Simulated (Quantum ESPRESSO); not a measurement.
Computed results, one entry a study.

## SiC (Moissanite 3C): zone-centre phonons

The structure is cubic, space group F-43m (No. 216). Conventional cell: a = 4.327 Å, b = 4.327 Å, c = 4.327 Å, α = 90.00°, β = 90.00°, γ = 90.00°. Nearest to Si lie 4 C at 1.87 Å. Nearest to C lie 4 Si at 1.87 Å. Farther neighbours are not listed.

```
CELL_PARAMETERS angstrom
-2.16349 0.00000 2.16349
0.00000 2.16349 2.16349
-2.16349 2.16349 0.00000
ATOMIC_POSITIONS crystal
Si 0.00000 0.00000 0.00000
C 0.25000 0.25000 0.25000
```

| Property | Result |
| --- | --- |
| method | DFT LDA, scalar-relativistic, plane waves, JTH PAW pseudopotentials |
| program | Quantum ESPRESSO 7.5 |
| settings of one run | cutoff 60 Ry, 12×12×12 k-mesh, fixed occupations, response threshold 1.00e-18, field response on, q point (0, 0, 0) |
| notes | These are harmonic frequencies at zero temperature: anharmonic shifts and linewidths and thermal expansion are left out. |
| space group after relaxation | F-43m |
| volume per atom | 10.1 Å³ |
| gap on the k-mesh | 1.30 eV |
| highest optical zone-centre mode (no LO-TO term) | 798.8 cm⁻¹ |
| highest mode moved by the LO-TO term | 971.6 cm⁻¹ |
| mean high-frequency dielectric constant | 6.93 |
| largest Born charge in size (third of the trace) | 2.71 e |
| mean static dielectric constant | 10.3 |
| imaginary optical modes at the zone centre (no q mesh in this session) | none |

At the LDA level the optical modes of SiC (Moissanite 3C) at the zone centre (no LO-TO term) lie at 799 cm⁻¹. Along the directions run, the highest mode that the macroscopic field moves lies at 972 cm⁻¹.

Wall times in the study that this comes from, which may hold more runs than are used here (LDA, SiC, 2 atoms), on shared hosts:

| program | run | k-mesh | cutoff | hardware | runs | wall time |
| --- | --- | --- | --- | --- | --- | --- |
| Quantum ESPRESSO's pw.x | SCF | 8×8×8 | 60 Ry | 4 MPI ranks of Arm Neoverse V1 | 1 | 2.3 s |
| Quantum ESPRESSO's pw.x | cell relaxation | 10×10×10 | 72 Ry | 4 MPI ranks of Arm Neoverse V1 | 1 | 11 s |
| Quantum ESPRESSO's pw.x | SCF | 12×12×12 | 60 Ry | 4 MPI ranks of Arm Neoverse V1 | 1 | 5.1 s |
| Quantum ESPRESSO's ph.x | phonons by linear response | 12×12×12 | 60 Ry | 4 MPI ranks of Arm Neoverse V1 | 1 | 44 s |
| Quantum ESPRESSO's dynmat.x | zone-centre modes, IR and Raman | 12×12×12 | 60 Ry | 1 thread of Arm Neoverse V1 | 2 | 0.45 s each |

Each time is that of one step. Some steps read the files of earlier runs, which need not all be listed here.

[Host names and launcher messages were left out of these logs when they were recorded.]

[Logs are printed without paths, hosts, clocks, repeated set-up lines and the standing remarks that a program may print on its own settings, such as how far it seeks lower states.]

[Hosts, paths, dates, database ids (printed as entryN), source tags and the programs' standing remarks are cut or masked in the printed files.]
